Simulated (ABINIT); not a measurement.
# Excitons of K2Se (Fm-3m): kernels and approximations

Wanted: excitons and ε₂ of K2Se (Fm-3m), with cost.

Calculated with ABINIT 10.8.3; LDA and many-body steps on it, plane waves.

Most raw output is cut from this account.

**1. Set-up**

It takes space group Fm-3m (No. 225, cubic). The conventional cell has a = 7.676 Å, b = 7.676 Å, c = 7.676 Å, α = 90.00°, β = 90.00°, γ = 90.00°. Nearest to K lie 4 Se at 3.32 Å. Nearest to Se lie 8 K at 3.32 Å. Farther neighbours and most contacts between anions are not listed.

The cell and positions come from the Crystallography Open Database and are kept as given unless a step says otherwise.

**2. Empty states on the mesh, 2×2×2 mesh, 78 bands**

This step: ABINIT 10.8.3; DFT, LDA, plane waves, norm-conserving pseudopotentials.

The sums over transitions need many empty states on a uniform mesh; this step solves for them.

The input, run.abi:

```
acell 3*1.0 Angstrom
rprim 
  -0.000000000000 3.838000000000 3.838000000000
  3.838000000000 -0.000000000000 3.838000000000
  3.838000000000 3.838000000000 -0.000000000000
ntypat 2
znucl 19 34
natom 3
typat 1 1 2
xred 
  0.250000000000 0.250000000000 0.250000000000
  0.750000000000 0.750000000000 0.750000000000
  0.000000000000 0.000000000000 0.000000000000
pp_dirpath "pseudos"
pseudos "K.upf, Se.upf"
ecut 39
ngkpt 2 2 2
nshiftk 1
shiftk 0 0 0
kptopt 1
chksymbreak 0
iscf -2
irdden 1
istwfk *1
nband 78
nbdbuf 6
tolwfr 1e-09
nstep 60
prtvol 0
indata_prefix "in"
outdata_prefix "out"
tmpdata_prefix "tmp"
```

On the command line:

```bash
> OMP_NUM_THREADS=1 mpirun -n 4 abinit run.abi > log
```

The job ended after 23 s (4 MPI ranks of Intel Xeon Platinum 8488C (Sapphire Rapids), shared host; peak memory 0.4 GiB; 91 s of CPU time).

Numbers from this step:

```
gap                                                           : 1.896 eV
k of the valence top                                          : 0.5, 0.5, 0
k of the conduction bottom                                    : 0, 0, 0
least direct gap                                              : 2.037 eV
k points computed                                             : 3
lowest point of the top converged band, above the valence top : 30.59 eV
```

On this mesh the gap is 1.896 eV.

The density comes from a self-consistent run that is not shown.

**3. Screening, 2×2×2 mesh, 72 bands, screening to 98 eV**

The RPA dielectric matrix is built and inverted for each q.

This step: RPA screening on LDA, plane waves, norm-conserving pseudopotentials.

Changes to run.abi since step 2:

```diff
@@ -21,10 +21,11 @@
 chksymbreak 0
-iscf -2
-irdden 1
 istwfk *1
-nband 78
-nbdbuf 6
-tolwfr 1e-09
-nstep 60
-prtvol 0
+occopt 1
+irdwfk 1
+optdriver 3
+nband 72
+ecuteps 3.6
+inclvkb 2
+awtr 1
+symchi 1
 indata_prefix "in"
```

Wall time 8.7 s (4 MPI ranks); peak memory 0.95 GiB.

Numbers from this step:

```yaml
eps_infinity_with_local_fields_on_this_mesh_along_the_program_s_q_direction: 4.740
the_same_without_local_fields: 5.783
plasma_frequency: 20.36 eV
plane_waves_in_the_screening_matrix: 259
```

Local fields lower ε∞ by 18 %. On a Γ-centred mesh this coarse the value itself is usually too large, while a short band sum pulls it down.

**4. Self-energy, 2×2×2 mesh, 72 bands, screening to 98 eV**

The self-energy is evaluated for the states that the input lists, and the levels follow from it, in one-shot runs by the linearised quasiparticle equation.

This step: G0W0 on LDA, plane waves, norm-conserving pseudopotentials.

Changes to run.abi since step 3:

```diff
@@ -24,8 +24,17 @@
 irdwfk 1
-optdriver 3
+optdriver 4
 nband 72
+gwcalctyp 0
+ecutsigx 39
+symsigma 1
+nkptgw 2
+kptgw 
+  0.5000000000 0.5000000000 0.0000000000
+  0.0000000000 0.0000000000 0.0000000000
+bdgw 
+  16 19
+  15 20
 ecuteps 3.6
-inclvkb 2
-awtr 1
-symchi 1
+irdscr 1
+ppmodel 1
 indata_prefix "in"
```

Wall time 6.3 s (4 MPI ranks); peak memory 0.99 GiB.

Numbers from this step:

* G0W0 gap on the points computed: 3.570 eV
* starting gap on the mesh: 1.896 eV
* k of the valence top: 0.5, 0.5, 0
* k of the conduction bottom: 0, 0, 0
* least direct G0W0 gap on the computed points: 3.666 eV

The gap on the mesh goes from 1.90 eV to 3.57 eV, a correction of +1.67 eV.

The gap opens by 1.674 eV; the next steps shift the empty bands rigidly by 1.674 eV.

**5. Excitons**

Optical absorption needs the electron-hole interaction, solved here in a basis of vertical transitions on the mesh.

This step: Bethe-Salpeter equation on LDA with a scissors shift, plane waves, norm-conserving pseudopotentials.

Changes to run.abi since step 4:

```diff
@@ -24,17 +24,17 @@
 irdwfk 1
-optdriver 4
-nband 72
-gwcalctyp 0
-ecutsigx 39
-symsigma 1
-nkptgw 2
-kptgw 
-  0.5000000000 0.5000000000 0.0000000000
-  0.0000000000 0.0000000000 0.0000000000
-bdgw 
-  16 19
-  15 20
+optdriver 99
+bs_calctype 1
+mbpt_sciss 1.674 eV
+bs_loband 15
+nband 21
+bs_exchange_term 1
+bs_coulomb_term 11
+bs_coupling 0
+bs_algorithm 1
+bs_freq_mesh 0 10 0.1 eV
+zcut 0.15 eV
 ecuteps 3.6
+ecutwfn 19.5
+inclvkb 2
 irdscr 1
-ppmodel 1
 indata_prefix "in"
```

It took 3.3 s on 4 MPI ranks; peak memory 0.42 GiB; 12 s of CPU time.

This step gave:

```yaml
direct_gap_of_the_transition_levels: 3.712 eV
transitions_in_the_window: 96
first_strong_exciton_over_a_fiftieth_of_the_strongest_listed: 2.959 eV
lowest_state: 2.959 eV
binding_of_the_lowest_state_below_the_direct_gap: 0.7527 eV
coulomb_term_of_one_mesh_cell: 0.8920 eV
```

The binding is 0.84 times the screened Coulomb term of one mesh cell (0.89 eV), so it is not shown settled.

The lowest state lies at 2.959 eV, 0.753 eV under the direct gap.

Lines within 3 meV are set at the lowest of them, and the highest group, which the list may cut short, is left out. Lines of the exciton spectrum (strongest = 100):

```
position (eV)  lines merged  oscillator strength, relative
        2.959             3                            100
        4.053             1                            0.0
        4.123             2                            2.8
        4.169             2                            5.3
        4.204             1                            3.5
        4.968             2                            2.9
        5.000             1                            1.3
        5.200             1                             19
        5.212             1                            0.2
```

Mean over the three Cartesian directions of q; broadening 0.15 eV; transition window only. Limits: finite bands, cutoff and mesh; exchange with frozen shells missing; no spin-orbit coupling; coarse k mesh; exciton not shown settled in the k mesh. The ε₂ by photon energy; read off at these points:

```
photon energy (eV)     BSE  no electron-hole interaction  Kohn-Sham, no shift
              0.00       0                             0                    0
              0.30  0.0214                        0.0103               0.0524
              0.50  0.0368                        0.0175               0.0935
              0.80  0.0639                        0.0294                0.179
              1.10  0.0998                        0.0434                0.336
              1.40   0.153                        0.0611                0.718
              1.60   0.205                         0.076                 1.43
              1.90   0.340                         0.106                 7.21
              2.20   0.643                         0.152                 6.15
              2.40    1.13                         0.200                 2.09
              2.70    4.13                         0.323                0.987
              3.00    15.3                         0.613                 1.44
              3.20    4.71                          1.11                 2.81
              3.50    1.37                          4.48                 1.25
              3.80   0.934                          9.85                 2.31
              4.10    2.07                          1.90                 5.92
              4.20    2.29                          1.37                 8.43
              4.30    1.65                          1.10                 11.6
              4.60    1.10                          1.15                 5.48
              4.90    2.70                          2.71                 4.44
              5.10    6.84                          1.37                 2.93
              5.20    10.3                          1.25                 3.29
              5.40    5.49                          1.76                 5.35
              5.70    5.37                          5.44                 1.40
              5.90    3.77                          9.48                 1.06
              6.20    6.26                          5.52                0.863
              6.50    1.72                          5.76                0.308
              6.80   0.862                          2.93                0.182
              7.00    1.23                          4.94                0.141
              7.30   0.844                          1.90                0.104
              7.60   0.285                          1.10               0.0804
              7.80   0.192                          1.21               0.0691
              8.10   0.130                         0.373               0.0563
              8.40  0.0946                         0.206               0.0468
              8.60  0.0793                         0.158               0.0417
              8.90  0.0632                         0.115               0.0355
              9.20  0.0519                        0.0885               0.0306
              9.50  0.0433                        0.0707               0.0266
              9.70  0.0388                        0.0618               0.0244
             10.00  0.0333                        0.0514               0.0215
```

**6. Triplet (no exchange term)**

Changes to run.abi since step 5:

```diff
@@ -28,4 +28,4 @@
 bs_loband 15
-nband 21
-bs_exchange_term 1
+nband 19
+bs_exchange_term 0
 bs_coulomb_term 11
@@ -33,3 +33,3 @@
 bs_algorithm 1
-bs_freq_mesh 0 10 0.1 eV
+bs_freq_mesh 0 8 0.05 eV
 zcut 0.15 eV
```

Wall time 2.9 s (4 MPI ranks); peak memory 0.12 GiB.

The lowest triplet lies at 2.877 eV; without spin-orbit coupling triplets are dark, so no spectrum is read.

**7. Beyond Tamm-Dancoff**

Changes to run.abi since step 6:

```diff
@@ -29,5 +29,5 @@
 nband 19
-bs_exchange_term 0
+bs_exchange_term 1
 bs_coulomb_term 11
-bs_coupling 0
+bs_coupling 1
 bs_algorithm 1
```

Wall time 3 s (4 MPI ranks); peak memory 0.38 GiB.

Numbers from this step:

- direct gap of the transition levels: 3.712 eV
- transitions in the window: 48
- lowest state: 2.96 eV
- binding of the lowest state below the direct gap: 0.7518 eV
- Coulomb term of one mesh cell: 0.8920 eV

The binding is 0.84 times the screened Coulomb term of one mesh cell (0.89 eV), so it is not shown settled.

The lowest state lies at 2.960 eV, 0.752 eV under the direct gap.

**8. Model screening**

Changes to run.abi since step 7:

```diff
@@ -28,8 +28,8 @@
 bs_loband 15
-nband 19
+nband 21
 bs_exchange_term 1
-bs_coulomb_term 11
-bs_coupling 1
-bs_algorithm 1
-bs_freq_mesh 0 8 0.05 eV
+bs_coulomb_term 21
+bs_coupling 0
+bs_algorithm 2
+bs_freq_mesh 0 10 0.1 eV
 zcut 0.15 eV
@@ -38,3 +38,6 @@
 inclvkb 2
-irdscr 1
+mdf_epsinf 4.74
+irdden 1
+bs_haydock_niter 300
+bs_haydock_tol -0.02 0
 indata_prefix "in"
```

It took 4.5 s on 4 MPI ranks; peak memory 0.46 GiB; 17 s of CPU time.

This step gave:

* direct gap of the transition levels: 3.712 eV
* transitions in the window: 96
* Coulomb term of one mesh cell: 0.8920 eV

**9. Empty states on the mesh, 4×4×4 mesh, 32 bands**

This step: DFT, LDA, plane waves, norm-conserving pseudopotentials.

The input, run.abi:

```
acell 3*1.0 Angstrom
rprim 
  -0.000000000000 3.838000000000 3.838000000000
  3.838000000000 -0.000000000000 3.838000000000
  3.838000000000 3.838000000000 -0.000000000000
ntypat 2
znucl 19 34
natom 3
typat 1 1 2
xred 
  0.250000000000 0.250000000000 0.250000000000
  0.750000000000 0.750000000000 0.750000000000
  0.000000000000 0.000000000000 0.000000000000
pp_dirpath "pseudos"
pseudos "K.upf, Se.upf"
ecut 39
ngkpt 4 4 4
nshiftk 1
shiftk 0.11 0.21 0.31
kptopt 3
chksymbreak 0
iscf -2
irdden 1
istwfk *1
nband 32
nbdbuf 4
tolwfr 1e-09
nstep 60
prtvol 0
indata_prefix "in"
outdata_prefix "out"
tmpdata_prefix "tmp"
```

The job ended after 2.3 min (4 MPI ranks; peak memory 0.64 GiB).

This step gave:

```yaml
gap: 2.005 eV
k_of_the_valence_top: -0.4725, -0.4475, 0.0775
k_of_the_conduction_bottom: 0.0275, 0.0525, 0.0775
least_direct_gap: 2.141 eV
k_points_computed: 64
lowest_point_of_the_top_converged_band_above_the_valence_top: 8.875 eV
```

On this mesh the gap is 2.005 eV.

**10. Denser, shifted k mesh (4×4×4)**

This step: Bethe-Salpeter equation on LDA with a scissors shift, plane waves, norm-conserving pseudopotentials.

Changes to run.abi since step 9:

```diff
@@ -21,10 +21,23 @@
 chksymbreak 0
-iscf -2
+istwfk *1
+occopt 1
+irdwfk 1
+optdriver 99
+bs_calctype 1
+mbpt_sciss 1.674 eV
+bs_loband 15
+nband 23
+bs_exchange_term 1
+bs_coulomb_term 21
+bs_coupling 0
+bs_algorithm 2
+bs_freq_mesh 0 10 0.1 eV
+zcut 0.15 eV
+ecuteps 3
+ecutwfn 19.5
+inclvkb 2
+mdf_epsinf 4.74
 irdden 1
-istwfk *1
-nband 32
-nbdbuf 4
-tolwfr 1e-09
-nstep 60
-prtvol 0
+bs_haydock_niter 300
+bs_haydock_tol -0.02 0
 indata_prefix "in"
```

Run time: 74 s. Hardware: 4 MPI ranks; peak memory 2.1 GiB; 4.9 min of CPU time.

Numbers from this step:

| Property | Result |
| --- | --- |
| direct gap of the transition levels | 3.816 eV |
| transitions in the window | 1152 |
| Coulomb term of one mesh cell | 0.4460 eV |

**11. Empty states on the mesh, 4×4×4 mesh, 32 bands**

This step: DFT, LDA, plane waves, norm-conserving pseudopotentials.

Changes to run.abi since step 10:

```diff
@@ -21,23 +21,10 @@
 chksymbreak 0
+iscf -2
+irdden 1
 istwfk *1
-occopt 1
-irdwfk 1
-optdriver 99
-bs_calctype 1
-mbpt_sciss 1.674 eV
-bs_loband 15
-nband 23
-bs_exchange_term 1
-bs_coulomb_term 21
-bs_coupling 0
-bs_algorithm 2
-bs_freq_mesh 0 10 0.1 eV
-zcut 0.15 eV
-ecuteps 3
-ecutwfn 19.5
-inclvkb 2
-mdf_epsinf 4.74
-irdden 1
-bs_haydock_niter 300
-bs_haydock_tol -0.02 0
+nband 32
+nbdbuf 4
+tolwfr 1e-09
+nstep 60
+prtvol 0
 indata_prefix "in"
```

It took 2.1 min on 4 MPI ranks; peak memory 0.64 GiB.

This step gave:

- gap: 2.005 eV
- k of the valence top: -0.4725, -0.4475, 0.0775
- k of the conduction bottom: 0.0275, 0.0525, 0.0775
- least direct gap: 2.141 eV
- k points computed: 64
- lowest point of the top converged band, above the valence top: 8.875 eV

On this mesh the gap is 2.005 eV.

**12. Denser, shifted k mesh (4×4×4)**

This step: Bethe-Salpeter equation on LDA with a scissors shift, plane waves, norm-conserving pseudopotentials.

Changes to run.abi since step 11:

```diff
@@ -21,10 +21,23 @@
 chksymbreak 0
-iscf -2
+istwfk *1
+occopt 1
+irdwfk 1
+optdriver 99
+bs_calctype 1
+mbpt_sciss 1.674 eV
+bs_loband 15
+nband 23
+bs_exchange_term 1
+bs_coulomb_term 21
+bs_coupling 0
+bs_algorithm 2
+bs_freq_mesh 0 10 0.1 eV
+zcut 0.15 eV
+ecuteps 3
+ecutwfn 19.5
+inclvkb 2
+mdf_epsinf 4.74
 irdden 1
-istwfk *1
-nband 32
-nbdbuf 4
-tolwfr 1e-09
-nstep 60
-prtvol 0
+bs_haydock_niter 300
+bs_haydock_tol -0.02 0
 indata_prefix "in"
```

Run time: 64 s. Hardware: 4 MPI ranks; peak memory 2.1 GiB; 4.2 min of CPU time.

This step gave:

```
direct gap of the transition levels : 3.816 eV
transitions in the window           : 1152
Coulomb term of one mesh cell       : 0.4460 eV
```

**13. Window without empty bands**

Changes to run.abi since step 12:

```diff
@@ -16,6 +16,6 @@
 ecut 39
-ngkpt 4 4 4
+ngkpt 2 2 2
 nshiftk 1
-shiftk 0.11 0.21 0.31
-kptopt 3
+shiftk 0 0 0
+kptopt 1
 chksymbreak 0
@@ -28,16 +28,13 @@
 bs_loband 15
-nband 23
+nband 17
 bs_exchange_term 1
-bs_coulomb_term 21
+bs_coulomb_term 11
 bs_coupling 0
-bs_algorithm 2
-bs_freq_mesh 0 10 0.1 eV
+bs_algorithm 1
+bs_freq_mesh 0 7 0.05 eV
 zcut 0.15 eV
-ecuteps 3
+ecuteps 3.6
 ecutwfn 19.5
 inclvkb 2
-mdf_epsinf 4.74
-irdden 1
-bs_haydock_niter 300
-bs_haydock_tol -0.02 0
+irdscr 1
 indata_prefix "in"
```

Wall time 1.9 s (4 MPI ranks); peak memory 0.05 GiB.

The run stopped with an error after 1.9 s.

The program's words: BSp%nbnds cannot be smaller than homo while BSp%nbnds = 17 and Dtset%nelect =    34.00

The fault put into this input: window without empty bands.

**14. The runs together**

Times are wall times on 4 MPI ranks of Intel Xeon Platinum 8488C (Sapphire Rapids), shared host, good to a factor of about two.

```
                           run   mesh  transitions  broadening (eV)  direct gap (eV)  lowest state (eV)  binding (eV)  mesh cell's term (eV)  tallest peak (eV)  height   time
                      excitons  2×2×2           96             0.15            3.712              2.959         0.753                  0.892               3.00    15.3  3.3 s
    triplet (no exchange term)  2×2×2           48             0.15            3.712              2.877         0.835                  0.892                  -       -  2.9 s
           beyond Tamm-Dancoff  2×2×2           48             0.15            3.712              2.960         0.752                  0.892               2.95    15.8    3 s
               model screening  2×2×2           96             0.15            3.712                  -             -                  0.892               3.00    14.3  4.5 s
denser, shifted k mesh (4×4×4)  4×4×4         1152             0.15            3.816                  -             -                  0.446               6.00    4.84   74 s
denser, shifted k mesh (4×4×4)  4×4×4         1152             0.15            3.816                  -             -                  0.446               6.00    4.84   64 s
```

**15. Summary of results**

| Item | Value |
| --- | --- |
| excitons | lowest state 2.959 eV (not settled in the k mesh) |
| triplet (no exchange term) | lowest state 2.877 eV (not settled in the k mesh) |
| beyond Tamm-Dancoff | lowest state 2.960 eV (not settled in the k mesh) |
| model screening | tallest peak 3.0 eV |
| denser, shifted k mesh (4×4×4) | tallest peak 6.0 eV |
| denser, shifted k mesh (4×4×4) | tallest peak 6.0 eV |

What this shows: On the 2×2×2 mesh the lowest exciton lies at 2.959 eV, 0.753 eV below the direct gap; one cell of the mesh carries a screened Coulomb term of 0.89 eV, so this binding is not shown settled. Triplet (no exchange term), against «excitons (2×2×2)»: the lowest state moves by −0.082 eV (keys changed: nband, bs_exchange_term and bs_freq_mesh). Triplets are dark. Beyond Tamm-Dancoff, against «excitons (2×2×2)»: the lowest state stays within 0.01 eV (keys changed: nband, bs_coupling and bs_freq_mesh). Model screening, against «excitons (2×2×2)»: the tallest peak stays (keys changed: bs_coulomb_term, bs_algorithm, irdscr, mdf_epsinf, irdden, bs_haydock_niter and bs_haydock_tol). Denser, shifted k mesh (4×4×4), against «model screening (2×2×2)»: the tallest peak goes from 3.00 eV to 6.00 eV (keys changed: ngkpt, shiftk, kptopt, nband, ecuteps and the band window). Denser, shifted k mesh (4×4×4), against «denser, shifted k mesh (4×4×4)»: the tallest peak stays. For «beyond Tamm-Dancoff» the program prints the energy to 0.01 eV alone, so further digits and smaller shifts mean nothing. A rigid shift treats all transitions alike. In the G0W0 table the openings from the upper filled bands to the empty bands at the same k run from +1.61 to +2.59 eV (median +2.37), where the shift is +1.67 eV, so peaks stand off by such differences. Lines within a few meV of each other can be one level split by numerical noise, or distinct levels. Screening is static and electronic alone, and only transitions inside the band window count. The 2×2×2 mesh is coarse for this cell, which bears on the long-range parts of exchange and screening. The norm-conserving file of at least one element keeps a d shell over frozen s and p shells of the same row. Exchange with those shells is missing from the self-energy, an error of 0.3 to 0.9 eV in cases checked, whose sign depends on which edge lies on those atoms. The many-body steps are scalar-relativistic: spin-orbit coupling is not in them.

[Paths, hosts, dates, memory and timing lines, banners, echoed tables and standing remarks are left out of the program output.]

[Logs are printed without paths, hosts, clocks, repeated set-up lines and the standing remarks that a program may print on its own settings, such as how far it seeks lower states.]

[Runs of the session that timed out or met a known fault of the program may be left out.]

[Hosts, paths, dates, database ids (printed as entryN), source tags and the programs' standing remarks are cut or masked in the printed files.]

[G0W0 gaps are taken among the corrected bands and points alone; a level outside them can change the order at an edge.]

[Where the unnamed code stands beside ABINIT at settings called matched, ABINIT's density can come from a denser mesh and the files from another edition; pairs whose starting gaps differed by over 0.03 eV were left out, so agreement reads better than it is.]
